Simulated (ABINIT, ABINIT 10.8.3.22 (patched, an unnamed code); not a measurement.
## CsH (Pm-3m): G0W0 with ABINIT, start to end

How does a plane-wave GW calculation on CsH (Pm-3m) run from the first input to the gap?

Main program and level: ABINIT 10.8.3.22 (patched build); LDA and many-body steps on it, plane waves.

Most raw output is cut from this account.

**1. Set-up**

The structure is cubic, space group Pm-3m (No. 221). The conventional cell has a = 3.818 Å, b = 3.818 Å, c = 3.818 Å, α = 90.00°, β = 90.00°, γ = 90.00°. Cs has 8 H at 3.31 Å nearest. Nearest to H lie 8 Cs at 3.31 Å. Farther neighbours are not listed.

The cell and positions are those that the Materials Project relaxed with its own functionals (PBE, PBE+U or r2SCAN), kept fixed. Spin-orbit coupling is left out unless a step names it.

**2. Ground state**

This step: ABINIT 10.8.3.22 (patched build); DFT, LDA, plane waves, norm-conserving pseudopotentials.

The ground-state density comes first.

The input, run.abi:

```
acell 3*1.0 Angstrom
rprim 
  3.818408540000 0.000000000000 0.000000000000
  0.000000000000 3.818408540000 0.000000000000
  0.000000000000 0.000000000000 3.818408540000
ntypat 2
znucl 55 1
natom 2
typat 1 2
xred 
  0.000000000000 0.000000000000 0.000000000000
  0.500000000000 0.500000000000 0.500000000000
pp_dirpath "pseudos"
pseudos "Cs.upf, H.upf"
ecut 31
ngkpt 6 6 6
nshiftk 1
shiftk 0 0 0
kptopt 1
chksymbreak 0
nband 10
occopt 1
tolvrs 1e-10
nstep 60
prtwf 0
optforces 0
optstress 0
indata_prefix "in"
outdata_prefix "out"
tmpdata_prefix "tmp"
```

On the command line:

```
$ abinit run.abi > log
```

The job ended after 17 s (1 MPI rank of Arm Neoverse V1, shared host; peak memory 0.07 GiB).

This step gave:

| Property | Result |
| --- | --- |
| total energy | -653.8213 eV |
| gap | 2.297 eV |
| k of the valence top | 0.5, 0.5, 0.5 |
| k of the conduction bottom | 0.5, 0, 0 |
| least direct gap | 2.488 eV |

The gap is indirect, with the least direct gap 0.19 eV higher.

**3. Bands along the symmetry lines**

Levels along a band path, at the cheap level, show where the edges lie and whether the meshes to come will hold them.

The input, run.abi:

```
acell 3*1.0 Angstrom
rprim 
  3.818408540000 0.000000000000 0.000000000000
  0.000000000000 3.818408540000 0.000000000000
  0.000000000000 0.000000000000 3.818408540000
ntypat 2
znucl 55 1
natom 2
typat 1 2
xred 
  0.000000000000 0.000000000000 0.000000000000
  0.500000000000 0.500000000000 0.500000000000
pp_dirpath "pseudos"
pseudos "Cs.upf, H.upf"
ecut 31
iscf -2
irdden 1
kptopt 0
nkpt 50
kpt 
  0.00000000 0.00000000 0.00000000
  0.00000000 0.06250000 0.00000000
  0.00000000 0.12500000 0.00000000
  0.00000000 0.18750000 0.00000000
  0.00000000 0.25000000 0.00000000
  0.00000000 0.31250000 0.00000000
  0.00000000 0.37500000 0.00000000
  0.00000000 0.43750000 0.00000000
  0.00000000 0.50000000 0.00000000
  0.06250000 0.50000000 0.00000000
  0.12500000 0.50000000 0.00000000
  0.18750000 0.50000000 0.00000000
  0.25000000 0.50000000 0.00000000
  0.31250000 0.50000000 0.00000000
  0.37500000 0.50000000 0.00000000
  0.43750000 0.50000000 0.00000000
  0.50000000 0.50000000 0.00000000
  0.43750000 0.43750000 0.00000000
  0.37500000 0.37500000 0.00000000
  0.31250000 0.31250000 0.00000000
  0.25000000 0.25000000 0.00000000
  0.18750000 0.18750000 0.00000000
  0.12500000 0.12500000 0.00000000
  0.06250000 0.06250000 0.00000000
  0.00000000 0.00000000 0.00000000
  0.06250000 0.06250000 0.06250000
  0.12500000 0.12500000 0.12500000
  0.18750000 0.18750000 0.18750000
  0.25000000 0.25000000 0.25000000
  0.31250000 0.31250000 0.31250000
  0.37500000 0.37500000 0.37500000
  0.43750000 0.43750000 0.43750000
  0.50000000 0.50000000 0.50000000
  0.43750000 0.50000000 0.43750000
  0.37500000 0.50000000 0.37500000
  0.31250000 0.50000000 0.31250000
  0.25000000 0.50000000 0.25000000
  0.18750000 0.50000000 0.18750000
  0.12500000 0.50000000 0.12500000
  0.06250000 0.50000000 0.06250000
  0.00000000 0.50000000 0.00000000
  0.50000000 0.50000000 0.50000000
  0.50000000 0.50000000 0.43750000
  0.50000000 0.50000000 0.37500000
  0.50000000 0.50000000 0.31250000
  0.50000000 0.50000000 0.25000000
  0.50000000 0.50000000 0.18750000
  0.50000000 0.50000000 0.12500000
  0.50000000 0.50000000 0.06250000
  0.50000000 0.50000000 0.00000000
istwfk *1
nband 12
nbdbuf 2
tolwfr 1e-08
nstep 40
prtwf 0
prtvol 0
indata_prefix "in"
outdata_prefix "out"
tmpdata_prefix "tmp"
```

On the command line:

```
$ abinit run.abi > log
```

It took 37 s on 1 MPI rank; peak memory 0.09 GiB.

This step gave:

| Property | Result |
| --- | --- |
| gap | 2.297 eV |
| k of the valence top | 0.5, 0.5, 0.5 |
| k of the conduction bottom | 0, 0.5, 0 |
| least direct gap | 2.488 eV |

The gap is 2.297 eV, as in the run before at this level.

The electronic bands at the labelled points (eV, zero at the top of the highest filled band; v1 is the highest filled band, c1 the lowest empty one):

```csv
point,v4,v3,v2,v1,c1,c2,c3,c4
Γ,-7.92,-7.92,-7.92,-2.11,3.11,3.11,6.97,9.38
halfway,-8.78,-7.84,-7.84,-1.28,3.45,3.53,6.60,6.95
X,-9.47,-7.75,-7.75,-0.26,2.30,3.91,5.92,5.92
halfway,-9.32,-8.51,-7.68,-0.77,3.29,5.31,5.33,6.31
M,-9.15,-9.15,-7.61,-1.31,4.14,6.24,6.43,6.43
halfway,-8.71,-8.59,-7.76,-0.93,3.35,5.05,5.57,7.02
Γ,-7.92,-7.92,-7.92,-2.11,3.11,3.11,6.97,9.38
halfway,-8.62,-8.49,-8.49,-0.77,4.46,4.46,5.72,6.19
R,-8.92,-8.92,-8.92,0.00,2.49,2.49,2.49,10.75
halfway,-9.18,-8.44,-8.39,-0.73,3.61,4.13,6.10,6.19
X,-9.47,-7.75,-7.75,-0.26,2.30,3.91,5.92,5.92
jump to R,-8.92,-8.92,-8.92,0.00,2.49,2.49,2.49,10.75
halfway,-9.04,-9.04,-8.31,-0.82,3.64,3.64,4.23,6.42
M,-9.15,-9.15,-7.61,-1.31,4.14,6.24,6.43,6.43
```

**4. Empty states on the mesh, 4×4×4 mesh, 103 bands**

The sums over transitions need many empty states on a uniform mesh; this step solves for them.

The input, run.abi:

```
acell 3*1.0 Angstrom
rprim 
  3.818408540000 0.000000000000 0.000000000000
  0.000000000000 3.818408540000 0.000000000000
  0.000000000000 0.000000000000 3.818408540000
ntypat 2
znucl 55 1
natom 2
typat 1 2
xred 
  0.000000000000 0.000000000000 0.000000000000
  0.500000000000 0.500000000000 0.500000000000
pp_dirpath "pseudos"
pseudos "Cs.upf, H.upf"
ecut 31
ngkpt 4 4 4
nshiftk 1
shiftk 0 0 0
kptopt 1
chksymbreak 0
iscf -2
irdden 1
istwfk *1
nband 103
nbdbuf 8
tolwfr 1e-09
nstep 60
prtvol 0
indata_prefix "in"
outdata_prefix "out"
tmpdata_prefix "tmp"
```

On the command line:

```
$ abinit run.abi > log
```

Wall time 72 s (1 MPI rank); peak memory 0.11 GiB.

This step gave:

```
gap                                                           : 2.297 eV
k of the valence top                                          : 0.5, 0.5, 0.5
k of the conduction bottom                                    : 0.5, 0, 0
least direct gap                                              : 2.488 eV
k points computed                                             : 10
lowest point of the top converged band, above the valence top : 66.6088 eV
```

On this mesh the gap is 2.297 eV.

**5. Screening, 4×4×4 mesh, 95 bands, screening to 176.9 eV**

The RPA dielectric matrix is built and inverted for each q.

This step: RPA screening on LDA, plane waves, norm-conserving pseudopotentials.

run.abi: that of step 4 with these lines changed.

```diff
@@ -20,10 +20,11 @@
 chksymbreak 0
-iscf -2
-irdden 1
 istwfk *1
-nband 103
-nbdbuf 8
-tolwfr 1e-09
-nstep 60
-prtvol 0
+occopt 1
+irdwfk 1
+optdriver 3
+nband 95
+ecuteps 6.5
+inclvkb 2
+awtr 1
+symchi 1
 indata_prefix "in"
```

On the command line:

```
$ abinit run.abi > log
```

Run time: 58 s. Hardware: 1 MPI rank; peak memory 0.41 GiB.

Numbers from this step:

```
ε∞ with local fields, on this mesh, along the program's q direction : 3.837
the same without local fields                                       : 4.360
plasma frequency                                                    : 15.74 eV
plane waves in the screening matrix                                 : 305
```

Local fields lower ε∞ by 12 %. On a Γ-centred mesh this coarse the value itself is usually too large, while a short band sum pulls it down.

**6. Self-energy, 4×4×4 mesh, 95 bands, screening to 176.9 eV**

The self-energy is evaluated for the states that the input lists, and the levels follow from it, in one-shot runs by the linearised quasiparticle equation.

This step: G0W0 on LDA, plane waves, norm-conserving pseudopotentials.

run.abi: that of step 5 with these lines changed.

```diff
@@ -23,8 +23,19 @@
 irdwfk 1
-optdriver 3
+optdriver 4
 nband 95
+gwcalctyp 0
+ecutsigx 31
+symsigma 1
+nkptgw 3
+kptgw 
+  0.5000000000 0.5000000000 0.5000000000
+  0.5000000000 0.0000000000 0.0000000000
+  0.0000000000 0.0000000000 0.0000000000
+bdgw 
+  2 8
+  3 7
+  2 7
 ecuteps 6.5
-inclvkb 2
-awtr 1
-symchi 1
+irdscr 1
+ppmodel 1
 indata_prefix "in"
```

On the command line:

```
$ abinit run.abi > log
```

Wall time 93 s (1 MPI rank); peak memory 0.46 GiB.

Numbers from this step:

```
G0W0 gap on the points computed              : 4.324 eV
starting gap on the mesh                     : 2.297 eV
k of the valence top                         : 0.5, 0.5, 0.5
k of the conduction bottom                   : 0.5, 0, 0
Z at the valence top                         : 0.769
Z at the conduction bottom                   : 0.824
least direct G0W0 gap on the computed points : 4.462 eV
```

The gap on the mesh goes from 2.30 eV to 4.32 eV, a correction of +2.03 eV.

Limits: finite bands, cutoff and mesh; no spin-orbit coupling; coarse k mesh. v1 is the top filled band, c1 the lowest empty one. Levels before and after the correction, in eV, zero at the valence-band top of each column:

```csv
,conduction bottom,valence top
Kohn-Sham,2.30,0.00
G0W0,4.32,0.00
```

```csv
,level,energy (eV)
Kohn-Sham,(0.5 0.5 0.5) v4-v2,-8.917
Kohn-Sham,(0.5 0.5 0.5) v1,0.000
Kohn-Sham,(0.5 0.5 0.5) c1-c3,2.488
Kohn-Sham,(0.5 0 0) v3-v2,-7.754
Kohn-Sham,(0.5 0 0) v1,-0.262
Kohn-Sham,(0.5 0 0) c1,2.297
Kohn-Sham,(0.5 0 0) c2,3.906
G0W0,(0.5 0.5 0.5) v4-v2,-9.291
G0W0,(0.5 0.5 0.5) v1,0.000
G0W0,(0.5 0.5 0.5) c1-c3,4.462
G0W0,(0.5 0 0) v3-v2,-8.099
G0W0,(0.5 0 0) v1,-0.304
G0W0,(0.5 0 0) c1,4.324
G0W0,(0.5 0 0) c2,6.151
```

**7. Where the time went**

Times are wall times on 1 MPI rank of Arm Neoverse V1, shared host, good to a factor of about two.

```csv
step,time,share,memory (GiB)
ground state,17 s,6 %,0.07
bands along the symmetry lines,37 s,13 %,0.09
empty states on the mesh,72 s,26 %,0.11
screening,58 s,21 %,0.41
self-energy,93 s,34 %,0.46
```

**8. Outcome**

- LDA gap: 2.30 eV, indirect
- G0W0 gap on the mesh: 4.32 eV
- GW settings: 4×4×4 mesh, 95 bands, screening to 176.9 eV, Godby-Needs plasmon pole
- known limits: not at the basis limit; no spin-orbit coupling; coarse k mesh

G0W0 moves the gap on the mesh from 2.30 eV to 4.32 eV (+2.03 eV), with Z of 0.77 and 0.82 at the edges. Local fields lower the RPA ε∞ on this mesh from 4.36 to 3.84; a Γ-centred mesh this coarse tends to raise both, most where the direct gap is narrow, while a short band sum lowers them. Only 3 of the mesh's irreducible points were corrected, so a valley elsewhere could overtake. Bands and cutoff are finite, so the gap is not at the basis limit. The miss can reach some tenths of an eV and take either sign; the mesh is an error of its own. In the G0W0 run levels were corrected at 3 k points alone, so a gap called «on the mesh» is the least over those, and an edge elsewhere would be missed. The 4×4×4 mesh is coarse for this cell, which bears on the long-range parts of exchange and screening. The many-body steps are scalar-relativistic: spin-orbit coupling is not in them.

[Paths, hosts, dates, memory and timing lines, banners, echoed tables and standing remarks are left out of the program output.]

[Logs are printed without paths, hosts, clocks, repeated set-up lines and the standing remarks that a program may print on its own settings, such as how far it seeks lower states.]

[Runs of the session that timed out or met a known fault of the program may be left out.]

[Hosts, paths, dates, database ids (printed as entryN), source tags and the programs' standing remarks are cut or masked in the printed files.]

[G0W0 gaps are taken among the corrected bands and points alone; a level outside them can change the order at an edge.]

[Where the unnamed code stands beside ABINIT at settings called matched, ABINIT's density can come from a denser mesh and the files from another edition; pairs whose starting gaps differed by over 0.03 eV were left out, so agreement reads better than it is.]
